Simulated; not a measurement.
Entries from a set of simulations; values are calculated unless marked as measured.

```
! title: Ag3O4 (P2_1/c): relaxation for a chemical potential
! method: plane-wave PAW DFT, PBEsol; relaxation of a reference phase for chemical potentials; PAW set soft_1
! program: unnamed code
! settings: cutoff 420 eV, 11×5×7 k-mesh, smearing width 0.05 eV, PAW set soft 1
! cost: 1 run, 4 min in all on 4 threads of Arm Neoverse V1, shared host (the runs of this entry)
! formation energy from Ag (fcc) and O (O2 molecule): -0.073 eV/atom
! volume per atom, start and end: 13.04 and 12.93 Å³
! cell vectors at the end, lengths: 3.629, 9.166, 5.625 Å
CELL_PARAMETERS angstrom
3.62900 0.00000 0.00650
0.00000 9.16622 0.00000
-1.43238 0.00000 5.43957
ATOMIC_POSITIONS crystal
Ag 0.78588 0.14101 0.04928
Ag 0.21412 0.64101 0.45072
Ag 0.21412 0.85899 0.95072
Ag 0.78588 0.35899 0.54928
Ag 0.50000 0.50000 0.00000
Ag 0.50000 0.00000 0.50000
O 0.54357 0.30838 0.82943
O 0.45643 0.80838 0.67057
O 0.45643 0.69162 0.17057
O 0.54357 0.19162 0.32943
O 0.97420 0.04525 0.77165
O 0.02580 0.54525 0.72835
O 0.97420 0.45475 0.27165
O 0.02580 0.95475 0.22835
```

[Logs are printed without paths, hosts, clocks, repeated set-up lines and the standing remarks that a program may print on its own settings, such as how far it seeks lower states.]

[Hosts, paths, dates, database ids (printed as entryN), source tags and the programs' standing remarks are cut or masked in the printed files.]
